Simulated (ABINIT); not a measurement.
Two runs on KIO3 (R3).

```xyz
5
Lattice="3.1551 1.8216 2.6790 -3.1551 1.8216 2.6790 0.0000 -3.6432 2.6790" Properties=species:S:1:pos:R:3 pbc="T T T"
K     0.0000    0.0000    4.0650
I     0.0000    0.0000    0.0381
O     1.7814    0.9485    1.8557
O    -0.0693   -2.0170    1.8557
O    -1.7121    1.0685    1.8557
```

The cell and positions are those that the Materials Project relaxed with its own functionals (PBE, PBE+U or r2SCAN), kept fixed. Spin-orbit coupling is left out unless a run names it.

The first (ABINIT, G0W0 on PBEsol, norm-conserving files, 2×2×2 mesh, 78 bands, screening to 106.1 eV, Godby-Needs plasmon pole) moved the gap on the mesh from 2.46 eV to 4.20 eV.

What gap does the second give (ABINIT, evGW on PBEsol, norm-conserving files, 2×2×2 mesh, 78 bands, screening to 106.1 eV, Godby-Needs plasmon pole, carried to self-consistency)?

4.82 eV, that is +0.62 eV from the first. Updating W too weakens the screening and widens the gap further.

The 2×2×2 mesh is coarse for this cell, which bears on the long-range parts of exchange and screening.

In the updated screening the q = 0 part is built from Kohn-Sham bands under a rigid shift, the other q from the quasiparticle levels.

Wall times in the study that this comes from, which may hold more runs than are used here (ABINIT, PBEsol, KIO3, 5 atoms, cutoff 36 Ha), all on 4 MPI ranks of Arm Neoverse V1, shared host:

| run | k-mesh | bands | screening cutoff | frequencies | runs | wall time |
| --- | --- | --- | --- | --- | --- | --- |
| SCF | 4×4×4 | – | – | – | 1 | 30 s |
| states at fixed density | 2×2×2 | 84 | – | – | 1 | 20 s |
| screening | 2×2×2 | 78 | 3.9 Ha | plasmon pole | 1 | 11 s |
| G0W0 self-energy | 2×2×2 | 78 | 3.9 Ha | plasmon pole | 1 | 6.1 s |
| screening, one cycle | 2×2×2 | 78 | 3.9 Ha | plasmon pole | 6 | 5.7 to 8.1 s each |
| evGW self-energy, one cycle | 2×2×2 | 78 | 3.9 Ha | plasmon pole | 3 | 26 s each |

Each time is that of one step. Some steps read the files of earlier runs, which need not all be listed here.

[Paths, hosts, dates, memory and timing lines, banners, echoed tables and standing remarks are left out of the program output.]

[Logs are printed without paths, hosts, clocks, repeated set-up lines and the standing remarks that a program may print on its own settings, such as how far it seeks lower states.]

[Runs of the session that timed out or met a known fault of the program may be left out.]

[Hosts, paths, dates, database ids (printed as entryN), source tags and the programs' standing remarks are cut or masked in the printed files.]

[G0W0 gaps are taken among the corrected bands and points alone; a level outside them can change the order at an edge.]

[Where the unnamed code stands beside ABINIT at settings called matched, ABINIT's density can come from a denser mesh and the files from another edition; pairs whose starting gaps differed by over 0.03 eV were left out, so agreement reads better than it is.]
